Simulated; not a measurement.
## Cost against accuracy in the optics of TePdS (model structure)

Aim: to see which settings the spectrum of TePdS (model structure) depends on, and what each costs. The cell was made here by substitution or stacking, whether or not such a phase is known.

Program: an electronic-structure code. Level of theory: DFT, PBE, plane-wave PAW, default files, scalar-relativistic, independent-particle optical response without local fields. Results are calculated unless marked as measured.

Most raw output is cut from this account.

## 1. Starting point

The cell holds 3 atoms: 1 Te, 1 Pd and 1 S. Cell: a = 3.794 Å, b = 3.794 Å, c = 28.949 Å, α = 90.0°, β = 90.0°, γ = 120.0°. All Se replaced by S in a single layer of TePdSe. Vacuum lies along c. The height across the vacuum is the one that the program set for its solve, not the one typed.

## 2. Relaxation

The structure was built or cut out here, so it is relaxed before any spectrum is computed.

This step: DFT, PBE, plane-wave PAW, default files, scalar-relativistic, relaxation.

input.yaml reads:

```yaml
crystal:
  lattice:
    - [3.7938896, 0.0, 0.0]
    - [-1.8969448, 3.28560478, 0.0]
    - [0.0, 0.0, 18.66527267]
  atoms:
    - { symbol: Te, position: [0.66666667, 0.33333333, 0.56896872] }
    - { symbol: Pd, position: [0.0, 0.0, 0.49652134] }
    - { symbol: S, position: [0.33333333, 0.66666667, 0.43103128] }
  periodic: [true, true, false]
kpoints:
  mp_grid: { grid: [8, 8, 1] }
scf:
  occupations: { method: fermi_dirac, width: 0.05 }
hamiltonian:
  xc: pbe
  pseudopotentials: { kind: paw }
output:
  forces: true
  stress: true
relax:
  f_tol: 0.02
  max_steps: 50
  cell: {}
```

Started as:

```console
$ dft run input.yaml --threads 4 --pin off --max-ram 8192MiB --backend cpu --events-out ev --progress --plain --runs-dir out
```

Elapsed: 7 s, on 4 threads of Intel Xeon 6975P-C (Granite Rapids), shared host; peak memory 0.73 GiB; 25 s of CPU time.

With the open boundary the program solves in a cell lengthened to 28.9 Å along the normal; volumes below are of that cell.

Step by step:

| step | energy less that of the first step (eV) | largest force component (eV/Å) | volume (Å³) |
| --- | --- | --- | --- |
| 1 | 0.0000 | 1.0352 | 360.86 |
| 2 | -0.0207 | 0.5689 | 363.90 |
| 3 | -0.0441 | 0.1327 | 362.77 |
| 4 | -0.0451 | 0.0246 | 361.67 |
| 5 | -0.0451 | 0.0007 | 361.88 |
| 6* | -0.0451 | 0.0006 | 361.88 |

Relaxation steps marked * repeat the geometry before them on a plane-wave basis chosen anew for their cell, so energy and pressure can jump there.

The run keeps the 6 symmetry operations that it works with, so distortions that break them were not tested.

| cell as run | before | after | change |
| --- | --- | --- | --- |
| a (Å) | 3.794 | 3.799 | +0.1 % |
| b (Å) | 3.794 | 3.799 | +0.1 % |

The atoms that moved most (Å, along periodic axes as changes of fractional coordinates times the final cell, across vacuum about the mean position):

| atom | dx | dy | dz | length |
| --- | --- | --- | --- | --- |
| Pd2 | 0.000 | 0.000 | -0.050 | 0.050 |
| Te1 | 0.000 | 0.000 | 0.048 | 0.048 |

The relaxed structure:

```
Te Pd S
1.0
     3.79923    0.00000    0.00000
    -1.89962    3.29023    0.00000
     0.00000    0.00000   28.94928
Te Pd S
1 1 1
Cartesian
  1.8996 1.0967 10.6676
  0.0000 0.0000 9.2178
  0.0000 2.1935 8.0475
```

The relaxation ends with a largest force component of 5.7e-4 eV/Å.

## 3. Spectrum

The spectrum is a sum over vertical transitions between filled and empty bands at the fixed density, so many empty bands are needed.

This step: DFT, PBE, plane-wave PAW, default files, scalar-relativistic, independent-particle optical response without local fields.

input.yaml reads:

```yaml
crystal:
  lattice:
    - [3.7992332401, 0.0, 0.0]
    - [-1.8996166201, 3.2902325009, 0.0]
    - [0.0, 0.0, 28.949279858]
  atoms:
    - { symbol: Te, position: [0.6666666667, 0.3333333333, 0.3684928158] }
    - { symbol: Pd, position: [0.0, 0.0, 0.3184132526] }
    - { symbol: S, position: [0.3333333333, 0.6666666667, 0.27798767] }
  periodic: [true, true, false]
kpoints:
  mp_grid: { grid: [8, 8, 1] }
scf:
  occupations: { method: fixed }
hamiltonian:
  xc: pbe
  pseudopotentials: { kind: paw }
output:
  optics:
    e_range: [0, 10]
    de: 0.05
    sigma: 0.1
    nscf_kmesh: { grid: [15, 15, 1] }
    bands: { spectra_wanted_up_to: 10 }
```

It took 21 s on 4 threads; peak memory 1.4 GiB.

Read-outs, printed or worked out from the files:

* static polarisability along x: 16.07 Å
* onset (0.5 % absorbance, or the direct gap if higher): 0.8221 eV
* strongest absorbance peak: 1.188 eV
* peak absorbance: 15.51 %
* least direct gap on the mesh: 0.8221 eV
* bands summed: 51
* spectra valid up to: 14.76 eV
* program's estimate of the k-sum error in Im epsilon: 0.16 %
* electrons in the f-sum: 17.34

The absorbance of the free sheet, E ∥ x or y has structure finer than the step of the table below, so its rows give means over 0.25 eV, whole bins alone (the curve runs from 0 to 10 eV). Peaks (eV: height): 1.200: 15.5, 2.200: 13.9, 4.200: 6.47, 6.300: 11.9, 7.350: 12.4, 9.250: 8.90.

The absorbance of the free sheet, E ∥ x or y by photon energy; means over each step:

| photon energy (eV) | absorbance of the free sheet, E ∥ x or y (%) |
| --- | --- |
| 0.25 | 0 |
| 0.50 | 0.0249 |
| 0.75 | 4.93 |
| 1.00 | 13.1 |
| 1.25 | 14.8 |
| 1.50 | 13.2 |
| 1.75 | 10.7 |
| 2.00 | 9.60 |
| 2.25 | 12.9 |
| 2.50 | 12.7 |
| 2.75 | 11.2 |
| 3.00 | 7.57 |
| 3.25 | 6.65 |
| 3.50 | 5.05 |
| 3.75 | 4.87 |
| 4.00 | 5.28 |
| 4.25 | 5.73 |
| 4.50 | 3.89 |
| 4.75 | 4.54 |
| 5.00 | 3.97 |
| 5.25 | 4.41 |
| 5.50 | 4.51 |
| 5.75 | 6.46 |
| 6.00 | 7.00 |
| 6.25 | 10.9 |
| 6.50 | 10.1 |
| 6.75 | 9.03 |
| 7.00 | 9.22 |
| 7.25 | 10.6 |
| 7.50 | 10.6 |
| 7.75 | 7.71 |
| 8.00 | 6.59 |
| 8.25 | 6.38 |
| 8.50 | 6.29 |
| 8.75 | 7.72 |
| 9.00 | 7.82 |
| 9.25 | 8.76 |
| 9.50 | 8.51 |
| 9.75 | 8.17 |

## 4. Sum at the mesh points, 14×14×1

How good is the plain sum over mesh points?

input.yaml, as its differences from that of step 3:

```diff
@@ -22,3 +22,4 @@
     sigma: 0.1
-    nscf_kmesh: { grid: [15, 15, 1] }
+    nscf_kmesh: { grid: [14, 14, 1] }
+    kdotp_interpolation: "off"
     bands: { spectra_wanted_up_to: 10 }
```

Run time: 13 s. Hardware: 4 threads; peak memory 1 GiB.

Numbers from this step:

* static polarisability along x: 16.30 Å
* least direct gap on the mesh: 0.7880 eV
* spectra valid up to: 14.84 eV
* electrons in the f-sum: 17.35

The sum runs over mesh points 0.14 Å⁻¹ apart with no interpolation, so peaks are partly noise of the mesh and static values carry its error.

The absorbance of the free sheet has structure finer than the step of the table below, so its rows give means over 0.25 eV, whole bins alone (the curve runs from 0 to 10 eV). Peaks (eV: height): base run 1.200: 15.5, 2.200: 13.9, 4.200: 6.47, 6.300: 11.9, 7.350: 12.4, 9.250: 8.90; sum at the mesh points, 14×14×1 1.050: 15.6, 1.550: 16.5, 2.200: 13.7, 6.250: 11.8, 6.900: 11.9, 7.450: 12.6, 9.550: 10.00.

The runs together. The absorbance of the free sheet by photon energy; means over each step:

| photon energy (eV) | base run (%) | sum at the mesh points, 14×14×1 (%) |
| --- | --- | --- |
| 0.25 | 0 | 0 |
| 0.50 | 0.0249 | 0.0755 |
| 0.75 | 4.93 | 5.24 |
| 1.00 | 13.1 | 13.7 |
| 1.25 | 14.8 | 13.5 |
| 1.50 | 13.2 | 14.8 |
| 1.75 | 10.7 | 9.29 |
| 2.00 | 9.60 | 10.1 |
| 2.25 | 12.9 | 12.8 |
| 2.50 | 12.7 | 12.5 |
| 2.75 | 11.2 | 11.6 |
| 3.00 | 7.57 | 7.56 |
| 3.25 | 6.65 | 6.22 |
| 3.50 | 5.05 | 5.68 |
| 3.75 | 4.87 | 4.28 |
| 4.00 | 5.28 | 5.59 |
| 4.25 | 5.73 | 5.60 |
| 4.50 | 3.89 | 3.99 |
| 4.75 | 4.54 | 4.43 |
| 5.00 | 3.97 | 4.15 |
| 5.25 | 4.41 | 4.24 |
| 5.50 | 4.51 | 4.66 |
| 5.75 | 6.46 | 6.27 |
| 6.00 | 7.00 | 7.19 |
| 6.25 | 10.9 | 10.6 |
| 6.50 | 10.1 | 10.2 |
| 6.75 | 9.03 | 9.24 |
| 7.00 | 9.22 | 9.49 |
| 7.25 | 10.6 | 9.50 |
| 7.50 | 10.6 | 11.2 |
| 7.75 | 7.71 | 8.33 |
| 8.00 | 6.59 | 5.77 |
| 8.25 | 6.38 | 6.53 |
| 8.50 | 6.29 | 6.28 |
| 8.75 | 7.72 | 7.77 |
| 9.00 | 7.82 | 8.26 |
| 9.25 | 8.76 | 7.57 |
| 9.50 | 8.51 | 9.06 |
| 9.75 | 8.17 | 8.75 |

The static polarisability goes from 16.1 to 16.3 Å and the least direct gap goes from 0.822 to 0.788 eV, in 61 % of the base run's time.

## 5. Results

```yaml
static_polarisability_along_x: 16.1 Å
onset_0p5_absorbance_or_the_direct_gap_if_higher: 0.822 eV
strongest_absorbance_peak: 1.19 eV
peak_absorbance: 15.5 %
```

What this shows: The static polarisability moves in “sum at the mesh points, 14×14×1” (+1 %). Lines 0.1 eV wide carry a tail of absorption under the direct gap, past the threshold already at 0.66 eV. Excitons and phonon-assisted transitions are missing, and so are local fields; PBE gaps are as a rule too small, which pulls the onset down and the polarisability up. In the base run ε includes the program's bounded estimate of what the bands above those summed add. Spin-orbit coupling is left out although heavy atoms are present. In the base run the cell is 28.9 Å high, and the in-plane polarisability is (ε − 1) times that height over 4π; a run in another cell uses its own height.

[Logs are printed without paths, hosts, clocks, repeated set-up lines and the standing remarks that a program may print on its own settings, such as how far it seeks lower states.]

[Hosts, paths, dates, database ids (printed as entryN), source tags and the programs' standing remarks are cut or masked in the printed files.]
